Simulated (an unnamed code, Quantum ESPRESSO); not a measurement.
# LiF (Griceite): heat capacity C_V against temperature, fitted and tested on a withheld row

System: LiF (Griceite), 1 Li and 1 F in the cell, space group Fm-3m. Cell as run: a = 2.871, b = 2.871, c = 2.871 Å, angles 60.0, 60.0, 60.0°, 2 atoms.

Method: DFT PBE, scalar-relativistic, plane waves, PseudoDojo norm-conserving pseudopotentials (Quantum ESPRESSO 7.5). Settings shared by all rows: cutoff 84 Ry, 8×8×8 k-mesh, fixed occupations, 4×4×4 q-mesh, acoustic sum rule “simple”, DOS mesh 19×19×19. These are harmonic frequencies at zero temperature: anharmonic shifts and linewidths and thermal expansion are left out. The cutoff lies under the value recommended for these files.

Harmonic thermodynamic functions per atom, summed over the density of states scaled to three modes an atom; melting is ignored.

Computed values, one withheld:

| temperature (K) | heat capacity C_V (J/mol-atom/K) |
| --- | --- |
| 0 | 0.00 |
| 50 | 1.20 |
| 100 | 7.46 |
| 200 | 16.86 |
| 300 | 20.66 |
| 400 | 22.36 |
| 500 | 23.23 |
| 600 | 23.73 |
| 700 | 24.04 |
| 800 | 24.25 |
| 900 | 24.39 |
| 1000 | ? |

**Question.** Fit the rows given and predict the heat capacity C_V at temperature = 1000 K.

**Law.** At high temperature the harmonic heat capacity approaches 3R as C_V = 3R (1 − Θ²/20T² + b/T⁴), a parabola in 1/T², with Θ the second-moment Debye temperature. Only rows above 0.85 × 3R are used. In symbols, C_V = c0 + c1 w + c2 w², w = 10⁴/T², with heat capacity C_V in J/mol-atom/K.

**Fit.** Least squares on 6 rows gives c0 = 24.9423, c1 = -45.4928 and c2 = 66.853.

```csv
temperature (K),w,computed,fit,computed − fit
400,0.0625,22.36,22.360,0.000
500,0.04,23.23,23.230,0.000
600,0.027778,23.73,23.730,0.000
700,0.020408,24.04,24.042,-0.002
800,0.015625,24.25,24.248,0.002
900,0.012346,24.39,24.391,-0.001
```

The intercept, 24.94, stands against 3R = 24.94 J/(mol K). From the linear term, Θ = √(−20 × 10⁴ c1 / c0) = 604 K.

**Prediction.** At temperature = 1000 K, w = 0.01, so the law predicts 24.494 J/mol-atom/K. The computed value is 24.49 J/mol-atom/K, within one unit of its last digit of the prediction. The row lies beyond the fitted rows, so this is an extrapolation. The miss is of the size of the rounding of the printed values.

Wall times in the study that this comes from, which may hold more runs than are used here (PBE, LiF, 2 atoms, k-mesh 8×8×8, cutoff 84 Ry), on shared hosts:

| program | run | q-mesh | hardware | wall time |
| --- | --- | --- | --- | --- |
| Quantum ESPRESSO's pw.x | SCF | – | 2 MPI ranks of Arm Neoverse N1 | 3.6 s |
| Quantum ESPRESSO's ph.x | phonons by linear response | 4×4×4 | 2 MPI ranks of Arm Neoverse N1 | 17 min |
| Quantum ESPRESSO's matdyn.x | phonon density of states | 4×4×4 | 1 thread of Arm Neoverse N1 | 17 s |

Each time is that of one step. Some steps read the files of earlier runs, which need not all be listed here.

[Host names and launcher messages were left out of these logs when they were recorded.]

[Logs are printed without paths, hosts, clocks, repeated set-up lines and the standing remarks that a program may print on its own settings, such as how far it seeks lower states.]

[Hosts, paths, dates, database ids (printed as entryN), source tags and the programs' standing remarks are cut or masked in the printed files.]
